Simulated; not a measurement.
# How the smearing shapes the phonons of CaTl (Pm-3m)

Does CaTl (Pm-3m) have a Kohn anomaly or a soft branch that a wide smearing hides?

Main program and level: unnamed code; DFT PBEsol, scalar-relativistic, plane waves, PAW.

This is a report of a sequence of runs, with most program output left out.

## (1) The structure

It takes space group Pm-3m (No. 221, cubic). Conventional cell: a = 3.847 Å, b = 3.847 Å, c = 3.847 Å, α = 90.00°, β = 90.00°, γ = 90.00°. Nearest to Ca lie 8 Tl at 3.33 Å. Nearest to Tl lie 8 Ca at 3.33 Å. Farther neighbours are not listed.

## (2) Relaxation

The structure is brought to rest under this functional.

Contents of input.yaml:

```yaml
crystal:
  lattice:
    - [3.847, 0.0, 0.0]
    - [0.0, 3.847, 0.0]
    - [0.0, 0.0, 3.847]
  atoms:
    - { symbol: Ca, position: [0.0, 0.0, 0.0] }
    - { symbol: Tl, position: [0.5, 0.5, 0.5] }
kpoints:
  mp_grid: { grid: [8, 8, 8] }
hamiltonian:
  xc: pbesol
scf:
  occupations: { method: gaussian, width: 0.1 }
output:
  forces: true
  stress: true
  eigenvalues: true
  write_density: true
  write_potential: true
  elf: true
  volumetric_format: npy
relax:
  adjacent_minimum: "off"
  f_tol: 0.005
  max_steps: 80
  cell: { stress_tol: 0.05 }
```

On the command line:

```bash
$ dft run input.yaml --threads 4 --pin off --max-ram 8192MiB --backend cpu --events-out ev --progress --plain --runs-dir out
```

It took 2.6 s on 4 threads of Arm Neoverse V1, shared host; peak memory 0.29 GiB.

The steps of the relaxation:

| step | energy less that of the first step (eV) | largest force component (eV/Å) | pressure (GPa) | volume (Å³) |
| --- | --- | --- | --- | --- |
| 1 | 0.0000 | 0.0000 | -0.61 | 56.93 |
| 2 | -0.0020 | 0.0000 | -0.12 | 56.10 |
| 3 | -0.0021 | 0.0000 | 0.01 | 55.91 |
| 4 | -0.0020 | 0.0000 | 0.00 | 55.91 |

The log counts 1 steps on a newly chosen plane-wave basis, not all of them marked here; energy and pressure can jump at such steps.

| conventional cell, symmetrised | before | after | change |
| --- | --- | --- | --- |
| a (Å) | 3.847 | 3.824 | -0.6 % |
| b (Å) | 3.847 | 3.824 | -0.6 % |
| c (Å) | 3.847 | 3.824 | -0.6 % |
| volume (Å³/atom) | 28.47 | 27.96 | -1.8 % |

Final coordinates:

```cif
data_structure
_symmetry_space_group_name_H-M 'P 1'
_symmetry_Int_Tables_number 1
_cell_length_a 3.8238
_cell_length_b 3.8238
_cell_length_c 3.8238
_cell_angle_alpha 90.000
_cell_angle_beta 90.000
_cell_angle_gamma 90.000
_cell_volume 55.91
loop_
_atom_site_label
_atom_site_type_symbol
_atom_site_fract_x
_atom_site_fract_y
_atom_site_fract_z
_atom_site_occupancy
Ca1 Ca 0.00000 0.00000 0.00000 1
Tl2 Tl 0.50000 0.50000 0.50000 1
```

This step gave:

```yaml
pressure: 0.004807 GPa
volume_per_atom: 27.96 Å³
metallic_on_mesh: yes
gap_on_the_k_mesh: 0 eV
```

Valence density in the ac plane at fractional y = 0.000, with atoms of Ca within 0.2 Å of it. It is the smooth field of the valence electrons, not physical close to the nuclei.

Ten even steps from '_' (0.1 e/Å³) to '@' (6.7 e/Å³), each cell a mean:
```
%%##--________________..==##
++==..__________________::==
....______________________..
____________________________
____________________________
____________________________
____________________________
____________________________
____________________________
____________________________
..__________________________
==--..__________________..--
%%**--________________..==##
@@%%==..______________..++%%
```
Columns run along a (3.8 Å), rows up along c (3.8 Å). Atoms in or near the plane, at fractional coordinates: Ca at (0.00, 0.00).

Electrostatic potential energy in the ac plane at fractional y = 0.000, with atoms of Ca within 0.2 Å of it. With pseudopotentials it is smooth inside the atoms' cores, unlike the true potential.

Values in eV, 14 rows by 14 columns, each cell a mean:
```
-53 -49 -28  -8   3   8  10  10  10   7   1 -13 -37 -51
-42 -34 -16  -2   5   9  10  11  10   8   4  -6 -22 -37
-16 -11  -3   4   8  10  11  11  11   9   7   2  -6 -13
  0   2   5   7   9  11  12  12  11  10   9   7   4   1
  7   7   8  10  11  12  12  12  12  11  10   9   8   7
  9  10  10  11  12  12  12  12  12  12  11  11  10  10
 10  10  11  11  12  12  12  12  12  12  12  11  11  10
 10  10  11  11  12  12  12  12  12  12  12  11  10  10
  8   8   9  10  11  12  12  12  12  12  11  10   9   8
  3   4   6   8  10  11  12  12  12  11   9   8   5   3
-10  -6   0   5   8  10  11  11  11  10   7   4  -2  -8
-33 -26 -11   0   6   9  11  11  10   8   5  -3 -16 -28
-53 -46 -26  -6   4   8  10  10  10   7   2 -11 -34 -49
-54 -53 -33 -10   3   8  10  10   9   7   0 -16 -42 -53
```
Columns run along a (3.8 Å; values clipped at the 3rd and 97th percentile), rows up along c (3.8 Å). Atoms in or near the plane, at fractional coordinates: Ca at (0.00, 0.00).

ELF in the ac plane at fractional y = 0.000, with atoms of Ca within 0.2 Å of it. It is the smooth field of the valence electrons, not physical close to the nuclei.

Ten even steps from '_' (0.05) to '@' (0.85), each cell a mean:
```
@@@@@@**..____..____::%%@@@@
@@@@%%==____......__..++@@@@
%%##==..__..::::::____..++%%
--::______::----::..____..::
________::--------::..______
____..::------------::::..__
__..::::--------------::....
____..::--------------::..__
______..::----------::..____
....____..::------::______..
##**--____..::::::____..==**
@@@@##--____..::..____==%%@@
@@@@@@**..____..____::##@@@@
%%@@@@##..__________--%%@@@@
```
Columns run along a (3.8 Å), rows up along c (3.8 Å). Atoms in or near the plane, at fractional coordinates: Ca at (0.00, 0.00).

The largest force is now zero by symmetry and the largest stress component 0.0048 GPa, small enough for phonons.

## (3) Phonons along a line: Fermi–Dirac smearing of 0.1 eV

Each wavevector is solved by itself, so no interpolation smooths a dip of the branch.

Contents of input.yaml:

```yaml
crystal:
  lattice:
    - [3.8238457922, 0.0, 0.0]
    - [0.0, 3.8238457922, 0.0]
    - [0.0, 0.0, 3.8238457922]
  atoms:
    - { symbol: Ca, position: [0.0, 0.0, 0.0] }
    - { symbol: Tl, position: [0.5, 0.5, 0.5] }
kpoints:
  mp_grid: { grid: [12, 12, 12] }
hamiltonian:
  xc: pbesol
scf:
  occupations: { method: fermi_dirac, width: 0.1 }
output:
  eigenvalues: true
phonons:
  method: dfpt
  qpoints:
    - [0, 0, 0]
    - [0.0, 0.083333333, 0.0]
    - [0.0, 0.166666667, 0.0]
    - [0.0, 0.25, 0.0]
    - [0.0, 0.333333333, 0.0]
    - [0.0, 0.416666667, 0.0]
    - [0.0, 0.5, 0.0]
```

The job ended after 3.8 min (4 threads; peak memory 1.4 GiB; 15 min of CPU time).

Each wavevector solved by linear response. The frequency by |q| along the line:

| \|q\| along the line (Å⁻¹) | mode 1 (cm⁻¹) | mode 2 (cm⁻¹) | mode 3 (cm⁻¹) | mode 4 = mode 5 (cm⁻¹) | mode 6 (cm⁻¹) |
| --- | --- | --- | --- | --- | --- |
| 0.000 | 0 | 0 | 0 | 134 | 134 |
| 0.137 | 15.0 | 15.0 | 18.7 | 134 | 136 |
| 0.274 | 28.7 | 28.7 | 35.3 | 133 | 142 |
| 0.411 | 40.2 | 40.2 | 47.8 | 132 | 151 |
| 0.548 | 48.9 | 48.9 | 54.9 | 130 | 159 |
| 0.685 | 54.2 | 54.2 | 56.5 | 129 | 168 |
| 0.822 | 54.8 | 55.8 | 55.8 | 129 | 171 |

## (4) Phonons along a line: Fermi–Dirac smearing of 0.25 eV

input.yaml, as its differences from that of step 3:

```diff
@@ -13,3 +13,3 @@
 scf:
-  occupations: { method: fermi_dirac, width: 0.1 }
+  occupations: { method: fermi_dirac, width: 0.25 }
 output:
```

Wider smearing eases the sum over k-points of a metal but moves the result away from its zero-temperature value.

Elapsed: 4.3 min, on 4 threads; peak memory 1.4 GiB.

Each wavevector solved by linear response. The frequency by |q| along the line:

| \|q\| along the line (Å⁻¹) | mode 1 = mode 2 (cm⁻¹) | mode 3 (cm⁻¹) | mode 4 = mode 5 (cm⁻¹) | mode 6 (cm⁻¹) |
| --- | --- | --- | --- | --- |
| 0.000 | 0 | 0 | 133 | 133 |
| 0.137 | 14.7 | 18.7 | 133 | 136 |
| 0.274 | 28.2 | 35.0 | 132 | 142 |
| 0.411 | 39.7 | 47.2 | 130 | 150 |
| 0.548 | 48.3 | 54.4 | 129 | 158 |
| 0.685 | 53.8 | 57.4 | 128 | 165 |
| 0.822 | 55.6 | 58.0 | 127 | 168 |

Against step 3 (now smearing width 0.25 eV), the free energy moves by -45.1 meV an atom.

## (5) Wavevectors along a line: Fermi–Dirac smearing of 0.04 eV

input.yaml, as its differences from that of step 4:

```diff
@@ -13,3 +13,3 @@
 scf:
-  occupations: { method: fermi_dirac, width: 0.25 }
+  occupations: { method: fermi_dirac, width: 0.04 }
 output:
```

Narrower smearing comes nearer the zero-temperature value but asks more of the mesh.

The job ended after 3.4 min (4 threads; peak memory 1.4 GiB; 13 min of CPU time).

Each wavevector solved by linear response. The frequency by |q| along the line:

| \|q\| along the line (Å⁻¹) | mode 1 = mode 2 (cm⁻¹) | mode 3 (cm⁻¹) | mode 4 = mode 5 (cm⁻¹) | mode 6 (cm⁻¹) |
| --- | --- | --- | --- | --- |
| 0.000 | 0 | 0 | 135 | 135 |
| 0.137 | 15.0 | 19.0 | 134 | 138 |
| 0.274 | 28.8 | 35.8 | 133 | 143 |
| 0.411 | 40.4 | 48.4 | 132 | 152 |
| 0.548 | 49.1 | 55.3 | 131 | 162 |
| 0.685 | 54.7 | 56.5 | 130 | 173 |
| 0.822 | 55.8 | 56.2 | 129 | 176 |

Against step 3 (now smearing width 0.04 eV), the free energy moves by +8.4 meV an atom.

## (6) Phonons along a line: Methfessel–Paxton smearing of 0.2 eV

input.yaml, as its differences from that of step 5:

```diff
@@ -13,3 +13,3 @@
 scf:
-  occupations: { method: fermi_dirac, width: 0.04 }
+  occupations: { method: methfessel_paxton, width: 0.2 }
 output:
```

Elapsed: 3.4 min, on 4 threads; peak memory 1.4 GiB; 13 min of CPU time.

Each wavevector solved by linear response. Table of frequency by |q| along the line:

| \|q\| along the line (Å⁻¹) | mode 1 (cm⁻¹) | mode 2 (cm⁻¹) | mode 3 (cm⁻¹) | mode 4 = mode 5 (cm⁻¹) | mode 6 (cm⁻¹) |
| --- | --- | --- | --- | --- | --- |
| 0.000 | 0 | 0 | 0 | 135 | 135 |
| 0.137 | 15.1 | 15.1 | 18.7 | 134 | 137 |
| 0.274 | 28.8 | 28.8 | 35.3 | 133 | 142 |
| 0.411 | 40.4 | 40.4 | 47.9 | 132 | 151 |
| 0.548 | 49.1 | 49.1 | 54.8 | 131 | 160 |
| 0.685 | 54.6 | 54.6 | 56.3 | 130 | 171 |
| 0.822 | 53.7 | 55.8 | 55.8 | 129 | 175 |

Against step 3 (now occupations Methfessel-Paxton and smearing width 0.2 eV), the free energy moves by +9.9 meV an atom.

## (7) Smearing and the soft branch

The lowest frequency by |q| along the line:

| \|q\| along the line (Å⁻¹) | fermi dirac 0.1 eV, k 12x12x12 (cm⁻¹) | fermi dirac 0.25 eV, k 12x12x12 (cm⁻¹) | fermi dirac 0.04 eV, k 12x12x12 (cm⁻¹) | methfessel paxton 0.2 eV, k 12x12x12 (cm⁻¹) |
| --- | --- | --- | --- | --- |
| 0.000 | 0 | 0 | 0 | 0 |
| 0.137 | 15.0 | 14.7 | 15.0 | 15.1 |
| 0.274 | 28.7 | 28.2 | 28.8 | 28.8 |
| 0.411 | 40.2 | 39.7 | 40.4 | 40.4 |
| 0.548 | 48.9 | 48.3 | 49.1 | 49.1 |
| 0.685 | 54.2 | 53.8 | 54.7 | 54.6 |
| 0.822 | 54.8 | 55.6 | 55.8 | 53.7 |

## (8) Outcome

```json
{
 "phonon run of the rows without a label of their own": "PBEsol, k 12×12×12",
 "lowest branch at the last solved point, Fermi–Dirac 0.1 eV": "54.8 cm⁻¹ at |q| = 0.822 Å⁻¹",
 "lowest branch at the last solved point, Fermi–Dirac 0.25 eV": "55.6 cm⁻¹ at |q| = 0.822 Å⁻¹",
 "lowest branch at the last solved point, Fermi–Dirac 0.04 eV": "55.8 cm⁻¹ at |q| = 0.822 Å⁻¹",
 "lowest branch at the last solved point, Methfessel–Paxton 0.2 eV": "53.7 cm⁻¹ at |q| = 0.822 Å⁻¹"
}
```

In words: No branch softens by more than 4 % of the top frequency as the smearing narrows, so no anomaly that hangs on the smearing shows at these points. The line holds 7 wavevectors, so a narrow dip between them would be missed. Between Fermi–Dirac 0.25 eV and Fermi–Dirac 0.04 eV the largest change, with modes counted by rank of frequency, is in mode 6 at |q| = 0.822 Å⁻¹, from 168 to 176 cm⁻¹. Where branches cross, a count by rank can hide a softening. At the narrowest width the k mesh may not resolve the Fermi surface, so part of the change can be mesh noise. Spin–orbit coupling, left out here, matters for Tl.

[Logs are printed without paths, hosts, clocks, repeated set-up lines and the standing remarks that a program may print on its own settings, such as how far it seeks lower states.]

[Hosts, paths, dates, database ids (printed as entryN), source tags and the programs' standing remarks are cut or masked in the printed files.]
